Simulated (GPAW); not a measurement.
## Dielectric function and optical constants of BeSe

Aim: the dielectric function of BeSe, and the optical constants that follow from it. The cell comes from an older database entry, whose edges can differ from later determinations, mostly by under a per cent.

Calculated with GPAW 26.7.0; DFT, PBE, plane-wave PAW (GPAW data sets), scalar-relativistic, RPA, optical limit.

Most raw output is cut from this account.

The database entry behind the starting cell differs from later determinations by our own check (about 1.3 % short), so it need not match the best structure at ambient conditions.

**1. Starting point**

It takes space group F-43m (No. 216, cubic). The conventional cell has a = 5.070 Å, b = 5.070 Å, c = 5.070 Å, α = 90.00°, β = 90.00°, γ = 90.00°. Nearest to Se lie 4 Be at 2.20 Å. Nearest to Be lie 4 Se at 2.20 Å. Farther neighbours and most contacts between anions are not listed.

As a file:

```
Se Be
1.0
     0.00000    2.53500    2.53500
     2.53500    0.00000    2.53500
     2.53500    2.53500    0.00000
Se Be
1 1
Direct
  0.75000 0.75000 0.75000
  0.00000 0.00000 0.00000
```

**2. Ground state**

First the ground state: is it a metal or has it a gap?

This step: DFT, PBE, plane-wave PAW (GPAW data sets), scalar-relativistic, ground state (GPAW 26.7.0).

The input, gs.py:

```python
from ase import Atoms
from ase.dft.bandgap import bandgap
from gpaw import GPAW, PW, FermiDirac

atoms = Atoms(['Se', 'Be'],
              cell=[[0.000000000000, 2.535000000000, 2.535000000000],
                    [2.535000000000, 0.000000000000, 2.535000000000],
                    [2.535000000000, 2.535000000000, 0.000000000000]],
              scaled_positions=[[0.750000000000, 0.750000000000, 0.750000000000],
                                [0.000000000000, 0.000000000000, 0.000000000000]],
              pbc=[True, True, True])
atoms.calc = GPAW(mode=PW(500), xc='PBE', kpts={'size': (8, 8, 8), 'gamma': True},
                  occupations=FermiDirac(0.05), maxiter=150, txt='gs.txt')
print('energy (eV)', atoms.get_potential_energy())
print('Fermi level (eV)', atoms.calc.get_fermi_level())
print('valence electrons', atoms.calc.get_number_of_electrons())
print('gap (eV)', bandgap(atoms.calc, output=None)[0])
print('direct gap (eV)', bandgap(atoms.calc, direct=True, output=None)[0])
atoms.calc.write('gs.gpw')
```

On the command line:

```console
OMP_NUM_THREADS=1 python gs.py
```

Elapsed: 3.5 s, on 1 thread of Arm Neoverse V2, shared host; peak memory 0.13 GiB.

Read-outs, printed or worked out from the files:

* energy: -8.745 eV
* Fermi energy: 6.703 eV
* gap on the k-mesh: 2.527 eV
* direct gap on the mesh: 4.700 eV
* electrons: 8

There is a gap, 2.53 eV on this mesh (points off the mesh can give less), so no carriers' term is needed.

**3. Bands for the response**

The response needs many more empty bands than the density does.

This step: DFT, PBE, plane-wave PAW (GPAW data sets), scalar-relativistic, bands at fixed density (GPAW 26.7.0).

The input, nscf.py:

```python
from ase.dft.bandgap import bandgap
from gpaw import GPAW, FermiDirac

calc = GPAW('gs.gpw').fixed_density(kpts={'size': (12, 12, 12), 'gamma': True}, nbands=28, convergence={'bands': 22},
                                    occupations=FermiDirac(0.001), txt='nscf.txt')
print('gap (eV)', bandgap(calc, output=None)[0])
print('direct gap (eV)', bandgap(calc, direct=True, output=None)[0])
print('top band over the Fermi level (eV)', min(calc.get_eigenvalues(kpt=k)[21] for k in range(len(calc.get_ibz_k_points()))) - calc.get_fermi_level())
calc.write('full.gpw', mode='all')
```

On the command line:

```console
OMP_NUM_THREADS=1 python nscf.py
```

It took 19 s on 1 thread; peak memory 0.17 GiB.

**4. Dielectric function, RPA**

Transitions between filled and empty bands, summed over the zone, give the optical response, so mesh, band count and broadening shape it.

The induced potential is part of this response.

This step: DFT, PBE, plane-wave PAW (GPAW data sets), scalar-relativistic, RPA, optical limit (GPAW 26.7.0).

The input, df.py:

```python
from gpaw.response.df import DielectricFunction

df = DielectricFunction('full.gpw', frequencies={'type': 'nonlinear', 'domega0': 0.03, 'omega2': 8},
                        ecut=60,
                        eta=0.15,
                        nbands=22,
                        txt='df.txt')
for direction in ['x']:
    df.get_dielectric_function(xc='RPA', direction=direction, filename=f'df_{direction}.csv')
```

On the command line:

```console
OMP_NUM_THREADS=1 python df.py
```

Elapsed: 3.3 s, on 1 thread; peak memory 0.18 GiB.

Numbers from this step:

| Item | Value |
| --- | --- |
| electronic dielectric constant ε∞, mean over x, y and z (by symmetry where fewer were run) | 5.664 |
| main peak of Im epsilon, first axis | 6.296 eV |

Some rows of df_x.csv (energy; Re and Im without local fields; Re and Im with them):

```text
0.000000, 6.438744, -0.000000, 5.663691, -0.000000
0.555532, 6.476325, 0.020504, 5.694249, 0.016668
1.143969, 6.602304, 0.044490, 5.796598, 0.036119
1.768324, 6.849367, 0.075995, 5.996940, 0.061544
2.431988, 7.281766, 0.123502, 6.346435, 0.099617
3.138794, 8.040935, 0.209416, 6.956956, 0.167902
3.893091, 9.518439, 0.420057, 8.136620, 0.334235
4.699832, 13.473235, 1.907617, 11.249494, 1.558685
5.564682, 15.166890, 11.477772, 12.543455, 8.599084
6.494155, 0.160908, 15.935558, 1.243887, 13.457281
7.495775, -4.295215, 9.171241, -2.949279, 8.230739
8.578281, -3.035184, 5.690629, -1.747345, 4.994570
9.751884, -4.119395, 2.687882, -3.541811, 3.314941
11.028587, -1.935697, 2.576949, -1.153958, 2.602244
12.422601, -1.281336, 1.200050, -1.042270, 1.247021
13.950874, -0.941707, 0.831827, -0.759855, 0.930349
15.633783, -0.476372, 0.563271, -0.369235, 0.596549
17.496047, -0.257731, 0.497396, -0.085962, 0.535838
19.567954, -0.102434, 0.322697, 0.039794, 0.433338
```

Values under the direct gap are tails of Lorentzian lines. Im ε, E ∥ x against photon energy; read off at these points:

```
photon energy (eV)  Im ε, E ∥ x
               0.0            0
               1.0       0.0311
               2.0       0.0731
               3.0        0.151
               4.0        0.378
               5.0         3.58
               6.0         13.8
               6.3         16.6
               7.0         12.9
               8.0         6.44
               9.0         5.29
              10.0         2.33
              11.0         2.59
              12.0         1.69
              13.0         1.51
              14.0        0.910
              15.0        0.981
              16.0        0.627
              17.0        0.544
              18.0        0.479
              19.0        0.483
              20.0        0.388
              21.0        0.351
```

The Re ε, E ∥ x by photon energy:

photon energy (eV), Re ε, E ∥ x and a bar from the least value:
```
      0.0        5.7 #################
      0.5        5.7 #################
      1.0        5.8 #################
      1.5        5.9 #################
      2.0        6.1 ##################
      2.5        6.4 ##################
      3.0        6.8 ###################
      3.5        7.4 ####################
      4.0        8.4 ######################
      4.5       10.2 #########################
      5.0       12.4 ##############################
      5.5       12.6 ##############################
      6.0       10.9 ###########################
      6.5        1.2 #########
      7.0        0.7 ########
      7.5       -2.9 #
      8.0       -3.5 
      8.5       -1.9 ###
      9.0       -1.9 ###
      9.5       -3.2 #
     10.0       -2.8 #
     10.5       -1.5 ####
     11.0       -1.1 #####
     11.5       -1.1 ####
     12.0       -1.6 ####
     12.5       -0.9 #####
     13.0       -0.9 #####
     13.5       -1.0 #####
     14.0       -0.7 #####
     14.5       -0.5 ######
     15.0       -0.7 #####
     15.5       -0.4 ######
     16.0       -0.3 ######
     16.5       -0.2 ######
     17.0       -0.2 ######
     17.5       -0.1 ######
     18.0       -0.1 ######
     18.5        0.0 #######
     19.0        0.1 #######
     19.5        0.0 #######
     20.0        0.1 #######
     20.5        0.2 #######
     21.0        0.1 #######
     21.5        0.2 #######
```

Values under the direct gap are tails of Lorentzian lines. Im ε, E ∥ x against photon energy; read off at these points:

| photon energy (eV) | without local fields | with local fields |
| --- | --- | --- |
| 0.0 | 0 | 0 |
| 1.0 | 0.0383 | 0.0311 |
| 2.0 | 0.0904 | 0.0731 |
| 3.0 | 0.188 | 0.151 |
| 4.0 | 0.476 | 0.378 |
| 5.0 | 4.54 | 3.58 |
| 6.0 | 18.6 | 13.8 |
| 6.2 | 20.6 | 16.1 |
| 6.3 | 20.5 | 16.6 |
| 7.0 | 15.9 | 12.9 |
| 8.0 | 6.71 | 6.44 |
| 9.0 | 5.44 | 5.29 |
| 10.0 | 2.05 | 2.33 |
| 11.0 | 2.62 | 2.59 |
| 12.0 | 1.42 | 1.69 |
| 13.0 | 1.37 | 1.51 |
| 14.0 | 0.828 | 0.910 |
| 15.0 | 0.758 | 0.981 |
| 16.0 | 0.583 | 0.627 |
| 17.0 | 0.468 | 0.544 |
| 18.0 | 0.418 | 0.479 |
| 19.0 | 0.457 | 0.483 |
| 20.0 | 0.291 | 0.388 |
| 21.0 | 0.208 | 0.351 |

The reflectivity at normal incidence, E ∥ x has structure finer than the step of the table below, so its rows give means over 0.5 eV, whole bins alone (the curve runs from 0 to 21.9 eV). Peaks (eV: height): 7.32: 51.7, 9.89: 57.7, 12.02: 46.5, 13.60: 41.1, 15.25: 44.9.

Reflectivity at normal incidence, E ∥ x against photon energy; means over each step:

| photon energy (eV) | reflectivity at normal incidence, E ∥ x (%) |
| --- | --- |
| 0.5 | 16.7 |
| 1.0 | 17.0 |
| 1.5 | 17.4 |
| 2.0 | 18.0 |
| 2.5 | 18.8 |
| 3.0 | 19.9 |
| 3.5 | 21.5 |
| 4.0 | 23.8 |
| 4.5 | 27.5 |
| 5.0 | 32.3 |
| 5.5 | 36.5 |
| 6.0 | 42.1 |
| 6.5 | 44.9 |
| 7.0 | 45.8 |
| 7.5 | 48.7 |
| 8.0 | 48.6 |
| 8.5 | 41.1 |
| 9.0 | 41.9 |
| 9.5 | 50.6 |
| 10.0 | 56.0 |
| 10.5 | 44.5 |
| 11.0 | 34.8 |
| 11.5 | 38.4 |
| 12.0 | 45.2 |
| 12.5 | 39.7 |
| 13.0 | 36.7 |
| 13.5 | 40.5 |
| 14.0 | 38.3 |
| 14.5 | 31.5 |
| 15.0 | 38.1 |
| 15.5 | 38.6 |
| 16.0 | 30.4 |
| 16.5 | 26.3 |
| 17.0 | 29.1 |
| 17.5 | 24.0 |
| 18.0 | 23.7 |
| 18.5 | 19.4 |
| 19.0 | 15.5 |
| 19.5 | 18.4 |
| 20.0 | 16.8 |
| 20.5 | 13.9 |
| 21.0 | 14.7 |
| 21.5 | 13.5 |

The loss function −Im 1/ε at q → 0, E ∥ x has structure finer than the step of the table below, so its rows give means over 0.5 eV, whole bins alone (the curve runs from 0 to 21.9 eV). Peaks (eV: height): 18.39: 2.39, 20.31: 2.59, 21.08: 2.62, 21.75: 2.76.

Values under the direct gap are tails of Lorentzian lines. Table of loss function −Im 1/ε at q → 0, E ∥ x by energy loss; means over each step:

| energy loss (eV) | loss function −Im 1/ε at q → 0, E ∥ x |
| --- | --- |
| 0.5 | 4.6e-4 |
| 1.0 | 9.4e-4 |
| 1.5 | 0.00143 |
| 2.0 | 0.00197 |
| 2.5 | 0.00256 |
| 3.0 | 0.00326 |
| 3.5 | 0.00413 |
| 4.0 | 0.00541 |
| 4.5 | 0.00885 |
| 5.0 | 0.0209 |
| 5.5 | 0.0357 |
| 6.0 | 0.0453 |
| 6.5 | 0.0713 |
| 7.0 | 0.0785 |
| 7.5 | 0.101 |
| 8.0 | 0.126 |
| 8.5 | 0.173 |
| 9.0 | 0.165 |
| 9.5 | 0.146 |
| 10.0 | 0.176 |
| 10.5 | 0.327 |
| 11.0 | 0.345 |
| 11.5 | 0.336 |
| 12.0 | 0.325 |
| 12.5 | 0.476 |
| 13.0 | 0.491 |
| 13.5 | 0.521 |
| 14.0 | 0.687 |
| 14.5 | 0.793 |
| 15.0 | 0.694 |
| 15.5 | 1.06 |
| 16.0 | 1.34 |
| 16.5 | 1.39 |
| 17.0 | 1.59 |
| 17.5 | 1.84 |
| 18.0 | 2.07 |
| 18.5 | 2.32 |
| 19.0 | 1.99 |
| 19.5 | 2.22 |
| 20.0 | 2.46 |
| 20.5 | 2.32 |
| 21.0 | 2.44 |
| 21.5 | 2.45 |

From ε follow the optical constants at some laser and lamp lines:

| wavelength (nm) | n | k | R (%) | 1/α |
| --- | --- | --- | --- | --- |
| 1064 | 2.41 | 0.008 | 17.1 | 11 µm |
| 633 | 2.47 | 0.014 | 17.9 | 3.5 µm |
| 532 | 2.51 | 0.018 | 18.5 | 2.3 µm |
| 450 | 2.57 | 0.024 | 19.3 | 1.5 µm |
| 365 | 2.70 | 0.038 | 21.1 | 755 nm |
| 248 | 3.55 | 0.503 | 32.3 | 39 nm |
| 193 | 2.90 | 2.576 | 46.9 | 6.0 nm |

Below the direct gap, k and the depth come from the tails of the Lorentzian lines, not from transitions.

Rows near the edge hang on the gap, which this functional as a rule makes too small, and phonon-assisted absorption is left out.

**5. Outcome**

```
electronic dielectric constant ε∞, mean over x, y and z (by symmetry where fewer were run) (RPA) : 5.66
main peak of Im epsilon, first axis                                                              : 6.30 eV
```

**Reading.** At this level (PBE, RPA) BeSe has ε∞ = 5.66 and n = 2.39 at 1550 nm, and Im ε peaks at 6.3 eV. On the mesh the gap is 2.53 eV and the least direct gap 4.70 eV, so on this mesh the band edges lie at different points. Local fields change the static value along x from 6.44 to 5.66 (-12 %). Distinct maxima of Im ε, read by a parabola through the highest points, lie at 6.30 eV (17), 7.06 eV (13) and 11.02 eV (2.6). Excitons and phonon-assisted transitions are missing; PBE gaps are as a rule too small, which pulls the onset down and ε∞ up. The sum runs over mesh points, so small or evenly spaced maxima can still be ripples of the mesh.

[Machine, clock and banner lines and Python warnings are left out of the logs.]

[Logs are printed without paths, hosts, clocks, repeated set-up lines and the standing remarks that a program may print on its own settings, such as how far it seeks lower states.]

[Hosts, paths, dates, database ids (printed as entryN), source tags and the programs' standing remarks are cut or masked in the printed files.]
